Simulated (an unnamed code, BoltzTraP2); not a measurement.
## Strain and the band edges of GaAs

What does a small strain do to the gap and valleys of GaAs?

Method: DFT PBEsol, scalar-relativistic, plane waves, PAW, in the unnamed code.

Experimental background.

For GaAs, zincblende (semi-insulating GaAs(001) reference substrate with native oxide, 300 K), “Evidence of valence band perturbations in GaAsN/GaAs(001): A combined variable-angle spectroscopic ellipsometry and modulated photoreflectance investigation” (2008, arxiv:0805.2212) gives, by variable-angle spectroscopic ellipsometry, parametric critical-point fit: band gap (direct gap E0 at Gamma from ellipsometry) 1.412 ± 0.01 eV.

## (1) Starting point

Symmetry: F-43m, No. 216, cubic system. Conventional cell: a = 5.654 Å, b = 5.654 Å, c = 5.654 Å, α = 90.00°, β = 90.00°, γ = 90.00°. Nearest to Ga lie 4 As at 2.45 Å. Nearest to As lie 4 Ga at 2.45 Å. Farther neighbours are not listed.

## (2) The cell as tabulated

The cell keeps its given size, so that the results do not carry the functional's error in volume. Symmetry or small forces leave the ions in place.

input.yaml reads:

```yaml
crystal:
  lattice:
    - [0.0, 2.82685, 2.82685]
    - [2.82685, 0.0, 2.82685]
    - [2.82685, 2.82685, 0.0]
  atoms:
    - { symbol: Ga, position: [0.0, 0.0, 0.0] }
    - { symbol: As, position: [0.75, 0.75, 0.75] }
kpoints:
  mp_grid: { grid: [12, 12, 12] }
hamiltonian:
  xc: pbesol
scf:
  occupations: { method: gaussian, width: 0.02 }
output:
  forces: true
  stress: true
  eigenvalues: true
  populations: true
  write_density: true
  write_potential: true
  elf: true
  volumetric_format: npy
```

On the command line:

```
dft run input.yaml --threads 4 --pin off --max-ram 9216MiB --backend cpu --events-out ev --progress --plain --runs-dir out
```

Numbers of over 12 decimals in the logs are rounded to 6 here.

Log:

```text
Engine: dft, x86_64-unknown-linux-gnu
Pseudopotentials: kind: paw
Pseudopotential: Ga, paw, valence charge 13, recommended cutoff 420 eV (normal), Ga.paw
Pseudopotential: As, paw, valence charge 15, recommended cutoff 420 eV (normal), As.paw
Functional definition: PBEsol
  exchange = pbesol_x
  correlation = pbesol_c
Crystal: 2 atoms, lattice volume = 45.179 Å³
[...]
k-point 1: bands = [... 10 lower, -4.6211, 6.8108, 7.9347, 7.9347, 9.3555, 11.8927, 11.9200, 11.9200]
  k-point 2: bands = [... 10 lower, -4.3816, 5.3118, 7.6663, 7.6663, 9.6256, 12.2987, 12.2987, 12.6661]
  k-point 71: bands = [... 10 lower, -2.1335, 1.4031, 4.4817, 4.6736, 12.6439, 12.6799, 13.3959, 14.0023]
--- Löwdin populations: 2 sites ---
  site symbol       q [e]
     0     Ga     12.9612
     1     As     14.9990
  spilling = 0.001420 (of n_electrons = 28.000000)
[key lines of the parts left out:]
SCF converged after 6 iterations
Free energy (F): -8556.859830 eV
Fermi energy:    8.270582 eV
P = ⅓ Tr σ = 0.2069 GPa (2.069 kbar)
```

Elapsed: 1.9 s, on 4 threads of Intel Xeon Platinum 8488C (Sapphire Rapids), shared host; peak memory 0.48 GiB; 6.3 s of CPU time.

This step gave:

| Quantity | Value |
| --- | --- |
| free energy | -8556.8598 eV |
| pressure | 0.2069 GPa |
| energy per atom | -4278.4299 eV |
| volume per atom | 22.59 Å³ |
| VBM k | 0, 0, 0 |
| CBM k | 0, 0, 0 |
| gap on the ground-state mesh | 0.4422 eV |
| direct gap on the ground-state mesh | 0.4422 eV |

At this level the gap is 0.44 eV on the k-mesh of the self-consistent run, which can miss the band edges.

## (3) Curvature at the band edges

Central differences along 13 directions give the curvature at each extremum. Two step lengths are used, which the caption names.

input.yaml, the sections that differ from step 2:

```yaml
scf:
  occupations: { method: gaussian, width: 0.01 }
  n_extra_bands: 8
output:
  eigenvalues: true
  eigenstates:
    kpoints:
      - [0.0, 0.0, 0.0]
      - [0.0, 0.003599257, 0.003599257]
      - [0.003599257, 0.0, 0.003599257]
      - [0.003599257, 0.003599257, 0.0]
      - [0.002545059, 0.002545059, 0.005090118]
      - [-0.002545059, 0.002545059, 0.0]
      - [0.002545059, 0.005090118, 0.002545059]
      - [-0.002545059, 0.0, 0.002545059]
      [... 204 more points cut here ...]
checkpoint:
  read: start.run
  write: ck
  compress: false
  write_wavefunctions: false
  write_every: 100000
# crystal, kpoints, hamiltonian: as in step 2
```

Log:

```text
Warning: checkpoint.read: basis.xc_grid differs: saved 2, current 1 (points along each axis for each point of the dense box; where the key is left out runs that use forces, runs that use the stress, dielectric runs by a finite field, finite-displacement phonons, runs of phonons.displacement_patterns under a GGA or a meta-GGA, phonons by method: dfpt, dielectric runs by the response, runs on support functions, runs on [...]
[...]
--- Band table (eV; the first three rows and the last of 72) ---
  k-point 0: bands = [... 10 lower, -4.7034, 8.0489, 8.0489, 8.0489, 8.4912, 11.7504, 11.7504, 11.7504, ... 4 higher]
  k-point 1: bands = [... 10 lower, -4.6211, 6.8108, 7.9347, 7.9347, 9.3555, 11.8926, 11.9200, 11.9200, ... 4 higher]
  k-point 2: bands = [... 10 lower, -4.3817, 5.3118, 7.6663, 7.6663, 9.6256, 12.2987, 12.2987, 12.6660, ... 4 higher]
  k-point 71: bands = [... 10 lower, -2.1335, 1.4031, 4.4817, 4.6736, 12.6438, 12.6799, 13.3959, 14.0022, ... 4 higher]
[key lines of the parts left out:]
SCF converged after 3 iterations
Free energy (F): -8556.859828 eV
Fermi energy:    8.270182 eV
```

It took 4.4 s on 4 threads; peak memory 0.47 GiB.

This step gave:

```yaml
gap: 0.4422 eV
least_direct_gap_at_the_extrema: 0.4422 eV
```

Principal masses from central differences at 0.008 and 0.03 1/Å; none where several bands meet, where no mass tensor could be fitted or where the gap at the point is too small for a parabola. Band extrema:

```tsv
band	point	k1	k2	k3	valleys in the zone	degeneracy	E - E_VBM (eV)	direct gap there (eV)	m1 (m_e)	m2 (m_e)	m3 (m_e)	DOS mass of one valley (m_e)	conductivity mass (m_e)	non-parabolicity (1/eV)
conduction	Γ	0	0	0	1	1	0.4422	0.4422	0.0262	0.0262	0.0262	0.0262	0.0262	2.2
conduction	L	0	0	-0.5	4	1	0.9293	2.075	0.0992	0.0992	1.72	0.257	0.145	0.47
conduction	Γ-X 0.86	0	0.4304	0.4304	6	1	1.318	3.929	0.214	0.214	1.13	0.373	0.294	-
valence	Γ	0	0	0	1	3	0	0.4422	-	-	-	-	-	-
```

The refined gap is 0.442 eV, within a few meV of the value on the ground-state mesh. The valence top is threefold here, which spin–orbit coupling would split.

## (4) Strained cell: uniform, +0.5 %

Uniform scaling of the cell gives the volume potentials and the stiffness against it.

The cell differs from the one that the last finished run ended in (a 3.998 → 4.018 Å, b 3.998 → 4.018 Å, c 3.998 → 4.018 Å).

input.yaml reads:

```yaml
crystal:
  lattice:
    - [0.0, 2.84098425, 2.84098425]
    - [2.84098425, 0.0, 2.84098425]
    - [2.84098425, 2.84098425, 0.0]
  atoms:
    - { symbol: Ga, position: [0.0, 0.0, 0.0] }
    - { symbol: As, position: [0.75, 0.75, 0.75] }
kpoints:
  mp_grid: { grid: [8, 8, 8] }
hamiltonian:
  xc: pbesol
scf:
  occupations: { method: gaussian, width: 0.01 }
  n_extra_bands: 8
output:
  forces: true
  stress: true
  eigenvalues: true
  eigenstates:
    kpoints:
      - [0.0, 0.0, 0.0]
      - [0.0, 0.5, 0.0]
      - [0.5, 0.0, 0.0]
      - [0.0, 0.0, 0.5]
      - [0.5, 0.5, 0.5]
      - [0.0, 0.0, 0.0]
  write_potential: true
  volumetric_format: npy
```

Log:

```text
[...]
Crystal: 2 atoms, lattice volume = 45.860 Å³
Basis set: ecut = 420 eV, 893 PW (Γ), exchange–correlation on 54×54×54 points (8 copies of the dense FFT grid, shifted against one another)
Bands: 22, of which v1, the nominal top of the filled ones, is band 14 counted from 1 (13 counted from 0)
Symmetry: 24 space group operations
[...]
k-points: 29 of 512 (time reversal used)
[...]
k-point 0: bands = [... 10 lower, -4.7960, 7.8499, 7.8499, 7.8499, 8.1807, 11.5450, 11.5450, 11.5450, ... 4 higher]
  k-point 1: bands = [... 10 lower, -4.6168, 5.8520, 7.6177, 7.6177, 9.3167, 11.8875, 11.8875, 11.9580, ... 4 higher]
  k-point 2: bands = [... 10 lower, -4.1166, 3.7130, 7.1828, 7.1828, 9.1868, 12.3980, 12.3980, 13.6517, ... 4 higher]
  k-point 28: bands = [... 10 lower, -2.2945, 1.2652, 4.3519, 4.5432, 12.3740, 12.4715, 13.1468, 13.7951, ... 4 higher]
[key lines of the parts left out:]
SCF converged after 6 iterations
Free energy (F): -8556.853343 eV
Fermi energy:    8.015425 eV
P = ⅓ Tr σ = -0.8357 GPa (-8.357 kbar)
```

The job ended after 1.2 s (4 threads; peak memory 0.39 GiB; 3.8 s of CPU time).

From the run's Fermi level; bands 1 to 14 are filled. Levels at the listed points:

```tsv
k1	k2	k3	band 12 (eV)	band 13 (eV)	band 14 (eV)	band 15 (eV)	band 16 (eV)	band 17 (eV)
0	0	0	-0.1656	-0.1656	-0.1656	0.1652	3.53	3.53
0	0.5	0	-6.756	-1.289	-1.289	0.7214	4.422	4.422
0.5	0	0	-6.756	-1.289	-1.289	0.7214	4.422	4.422
0	0	0.5	-6.756	-1.289	-1.289	0.7214	4.422	4.422
0.5	0.5	0.5	-6.756	-1.289	-1.289	0.7214	4.422	4.422
0	0	0	-0.1656	-0.1656	-0.1656	0.1652	3.53	3.53
```

The pressure is -0.84 GPa.

The run ends at a pressure of -0.84 GPa.

## (5) Strained cell: uniform, -0.5 %

The same strain reversed: the difference of the two runs gives the linear term.

The cell differs from the one that the last finished run ended in (a 4.018 → 3.978 Å, b 4.018 → 3.978 Å, c 4.018 → 3.978 Å).

input.yaml, as its differences from that of step 4:

```diff
@@ -2,5 +2,5 @@
   lattice:
-    - [0.0, 2.84098425, 2.84098425]
-    - [2.84098425, 0.0, 2.84098425]
-    - [2.84098425, 2.84098425, 0.0]
+    - [0.0, 2.81271575, 2.81271575]
+    - [2.81271575, 0.0, 2.81271575]
+    - [2.81271575, 2.81271575, 0.0]
   atoms:
```

Log:

```text
[...]
Crystal: 2 atoms, lattice volume = 44.505 Å³
Basis set: ecut = 420 eV, 893 PW (Γ), exchange–correlation on 54×54×54 points (8 copies of the dense FFT grid, shifted against one another)
Bands: 22, of which v1, the nominal top of the filled ones, is band 14 counted from 1 (13 counted from 0)
Symmetry: 24 space group operations
[...]
k-points: 29 of 512 (time reversal used)
[...]
k-point 0: bands = [... 10 lower, -4.6047, 8.2573, 8.2573, 8.2573, 8.8107, 11.9604, 11.9604, 11.9604, ... 4 higher]
  k-point 1: bands = [... 10 lower, -4.4171, 6.2752, 8.0138, 8.0138, 9.8663, 12.3164, 12.3164, 12.4249, ... 4 higher]
  k-point 2: bands = [... 10 lower, -3.8934, 4.0614, 7.5609, 7.5609, 9.6911, 12.8370, 12.8370, 14.2044, ... 4 higher]
  k-point 28: bands = [... 10 lower, -1.9634, 1.5451, 4.6174, 4.8093, 12.8952, 12.9215, 13.6506, 14.2155, ... 4 higher]
[key lines of the parts left out:]
SCF converged after 6 iterations
Free energy (F): -8556.851749 eV
Fermi energy:    8.534058 eV
P = ⅓ Tr σ = 1.2761 GPa (12.761 kbar)
```

Run time: 1.4 s. Hardware: 4 threads; peak memory 0.42 GiB; 4.2 s of CPU time.

From the run's Fermi level; bands 1 to 14 are filled. Levels at the listed points:

```tsv
k1	k2	k3	band 12 (eV)	band 13 (eV)	band 14 (eV)	band 15 (eV)	band 16 (eV)	band 17 (eV)
0	0	0	-0.2768	-0.2768	-0.2768	0.2766	3.426	3.426
0	0.5	0	-7.031	-1.445	-1.445	0.6929	4.321	4.321
0.5	0	0	-7.031	-1.445	-1.445	0.6929	4.321	4.321
0	0	0.5	-7.031	-1.445	-1.445	0.6929	4.321	4.321
0.5	0.5	0.5	-7.031	-1.445	-1.445	0.6929	4.321	4.321
0	0	0	-0.2768	-0.2768	-0.2768	0.2766	3.426	3.426
```

The pressure is 1.28 GPa.

The run ends at a pressure of 1.28 GPa.

## (6) Strained cell: along z, +0.5 %

A stretch along z lowers the symmetry: it can split degenerate edges and shift valleys on the z axis against those on x and y.

The cell differs from the one that the last finished run ended in (a 3.978 → 4.008 Å, b 3.978 → 4.008 Å, c 3.978 → 3.998 Å).

input.yaml, as its differences from that of step 5:

```diff
@@ -2,5 +2,5 @@
   lattice:
-    - [0.0, 2.81271575, 2.81271575]
-    - [2.81271575, 0.0, 2.81271575]
-    - [2.81271575, 2.81271575, 0.0]
+    - [0.0, 2.82685, 2.84098425]
+    - [2.82685, 0.0, 2.84098425]
+    - [2.82685, 2.82685, 0.0]
   atoms:
```

Log:

```text
[...]
Crystal: 2 atoms, lattice volume = 45.405 Å³
Basis set: ecut = 420 eV, 893 PW (Γ), exchange–correlation on 54×54×54 points (8 copies of the dense FFT grid, shifted against one another)
Bands: 22, of which v1, the nominal top of the filled ones, is band 14 counted from 1 (13 counted from 0)
Symmetry: 8 space group operations
[...]
k-points: 59 of 512 (time reversal used)
[...]
k-point 0: bands = [... 10 lower, -4.7329, 7.9646, 7.9934, 7.9934, 8.3880, 11.6777, 11.6777, 11.6908, ... 4 higher]
  k-point 1: bands = [... 10 lower, -4.5509, 5.9919, 7.7364, 7.7596, 9.4973, 12.0258, 12.0289, 12.1146, ... 4 higher]
  k-point 2: bands = [... 10 lower, -4.0429, 3.8280, 7.2915, 7.3229, 9.3527, 12.5372, 12.5480, 13.8338, ... 4 higher]
  k-point 58: bands = [... 10 lower, -2.2555, 1.1491, 5.3312, 5.3312, 9.3687, 9.5978, 18.0692, 18.0692, ... 4 higher]
[key lines of the parts left out:]
SCF converged after 6 iterations
Free energy (F): -8556.854648 eV
Fermi energy:    8.190781 eV
P = ⅓ Tr σ = -0.1666 GPa (-1.666 kbar)
```

Run time: 2.3 s. Hardware: 4 threads; peak memory 0.47 GiB.

From the run's Fermi level; bands 1 to 14 are filled. Levels at the listed points:

```tsv
k1	k2	k3	band 12 (eV)	band 13 (eV)	band 14 (eV)	band 15 (eV)	band 16 (eV)	band 17 (eV)
0	0	0	-0.2261	-0.1973	-0.1973	0.1972	3.487	3.487
0	0.5	0	-6.851	-1.365	-1.325	0.7069	4.367	4.401
0.5	0	0	-6.851	-1.365	-1.325	0.7069	4.367	4.401
0	0	0.5	-6.851	-1.365	-1.325	0.7069	4.367	4.401
0.5	0.5	0.5	-6.851	-1.365	-1.325	0.7069	4.367	4.401
0	0	0	-0.2261	-0.1973	-0.1973	0.1972	3.487	3.487
```

The run ends at a pressure of -0.17 GPa.

## (7) Strained cell: along z, -0.5 %

The opposite sign, so that central differences cancel the even orders.

The cell differs from the one that the last finished run ended in (a 4.008 → 3.988 Å, b 4.008 → 3.988 Å, γ 59.8 → 60.2°).

input.yaml, as its differences from that of step 6:

```diff
@@ -2,4 +2,4 @@
   lattice:
-    - [0.0, 2.82685, 2.84098425]
-    - [2.82685, 0.0, 2.84098425]
+    - [0.0, 2.82685, 2.81271575]
+    - [2.82685, 0.0, 2.81271575]
     - [2.82685, 2.82685, 0.0]
```

Log:

```text
[...]
Crystal: 2 atoms, lattice volume = 44.953 Å³
Basis set: ecut = 420 eV, 893 PW (Γ), exchange–correlation on 54×54×54 points (8 copies of the dense FFT grid, shifted against one another)
Bands: 22, of which v1, the nominal top of the filled ones, is band 14 counted from 1 (13 counted from 0)
Symmetry: 8 space group operations
[...]
k-points: 59 of 512 (time reversal used)
[...]
k-point 0: bands = [... 10 lower, -4.6691, 8.1101, 8.1101, 8.1388, 8.5980, 11.8117, 11.8249, 11.8249, ... 4 higher]
  k-point 1: bands = [... 10 lower, -4.4843, 6.1330, 7.8684, 7.8917, 9.6806, 12.1661, 12.1750, 12.2697, ... 4 higher]
  k-point 2: bands = [... 10 lower, -3.9686, 3.9441, 7.4175, 7.4490, 9.5208, 12.6835, 12.6943, 14.0180, ... 4 higher]
  k-point 58: bands = [... 10 lower, -2.1226, 1.2786, 5.3872, 5.3872, 9.4448, 9.6658, 18.2872, 18.2872, ... 4 higher]
[key lines of the parts left out:]
SCF converged after 6 iterations
Free energy (F): -8556.854136 eV
Fermi energy:    8.368356 eV
P = ⅓ Tr σ = 0.5370 GPa (5.370 kbar)
```

Wall time 2.1 s (4 threads); peak memory 0.43 GiB; 7.2 s of CPU time.

From the run's Fermi level; bands 1 to 14 are filled. Levels at the listed points:

```tsv
k1	k2	k3	band 12 (eV)	band 13 (eV)	band 14 (eV)	band 15 (eV)	band 16 (eV)	band 17 (eV)
0	0	0	-0.2583	-0.2583	-0.2296	0.2296	3.443	3.457
0	0.5	0	-6.947	-1.422	-1.381	0.6927	4.328	4.364
0.5	0	0	-6.947	-1.422	-1.381	0.6927	4.328	4.364
0	0	0.5	-6.947	-1.422	-1.381	0.6927	4.328	4.364
0.5	0.5	0.5	-6.947	-1.422	-1.381	0.6927	4.328	4.364
0	0	0	-0.2583	-0.2583	-0.2296	0.2296	3.443	3.457
```

The run ends at a pressure of 0.54 GPa.

## (8) Strained cell: shear along [111], +0.5 %

A shear along [111] gives the trigonal potential and C44. The ions follow it, since the sublattices can shift against each other.

The cell differs from the one that the last finished run ended in (a 3.988 → 4.018 Å, b 3.988 → 4.018 Å, c 3.998 → 4.018 Å, α 59.9 → 59.3°, β 59.9 → 59.3°, γ 60.2 → 59.3°).

input.yaml, the sections that differ from step 7:

```yaml
crystal:
  lattice:
    - [0.0282685, 2.84098425, 2.84098425]
    - [2.84098425, 0.0282685, 2.84098425]
    - [2.84098425, 2.84098425, 0.0282685]
  atoms:
    - { symbol: Ga, position: [0.0, 0.0, 0.0] }
    - { symbol: As, position: [0.75, 0.75, 0.75] }
relax:
  adjacent_minimum: "off"
  f_tol: 0.002
  max_steps: 30
# kpoints, hamiltonian, scf, output: as in step 7
```

Log:

```text
[...]
k-point 64: bands = [... 10 lower, -2.9857, 1.3536, 6.9806, 6.9806, 9.1235, 12.7174, 12.7174, 15.7161, ... 4 higher]
--- Relaxed structure (4 steps of the walk, 4 accepted, 0 SCFs on fresh bases) ---
  F+E_penalty+E_count = -8556.85243712 eV   max|allowed force component| = 4.347e-5 eV/Å
  atoms:
    - { symbol: Ga, position: [-0.000675438, -0.000675438, -0.000675438] }
    - { symbol: As, position: [0.750675, 0.750675, 0.750675] }
[key lines of the parts left out:]
SCF converged after 2 iterations
Free energy (F): -8556.852437 eV
Fermi energy:    8.290759 eV
P = ⅓ Tr σ = 0.1903 GPa (1.903 kbar)
```

It took 6.5 s on 4 threads; peak memory 0.47 GiB.

From the run's Fermi level; bands 1 to 14 are filled. Levels at the listed points:

```tsv
k1	k2	k3	band 12 (eV)	band 13 (eV)	band 14 (eV)	band 15 (eV)	band 16 (eV)	band 17 (eV)
0	0	0	-0.3201	-0.1985	-0.1985	0.1983	3.362	3.516
0	0.5	0	-6.901	-1.438	-1.376	0.6414	4.302	4.361
0.5	0	0	-6.901	-1.438	-1.376	0.6414	4.302	4.361
0	0	0.5	-6.901	-1.438	-1.376	0.6414	4.302	4.361
0.5	0.5	0.5	-6.937	-1.31	-1.31	0.8327	4.427	4.427
0	0	0	-0.3201	-0.1985	-0.1985	0.1983	3.362	3.516
```

The relaxation ends 0.4 meV an atom lower, with a largest force component of 4.3e-5 eV/Å.

(Part 1 of 2 ends here.)

[Launcher and loader lines and one remark on files are left out of these logs.]

[Logs are printed without paths, hosts, clocks, repeated set-up lines and the standing remarks that a program may print on its own settings, such as how far it seeks lower states.]

[Hosts, paths, dates, database ids (printed as entryN), source tags and the programs' standing remarks are cut or masked in the printed files.]
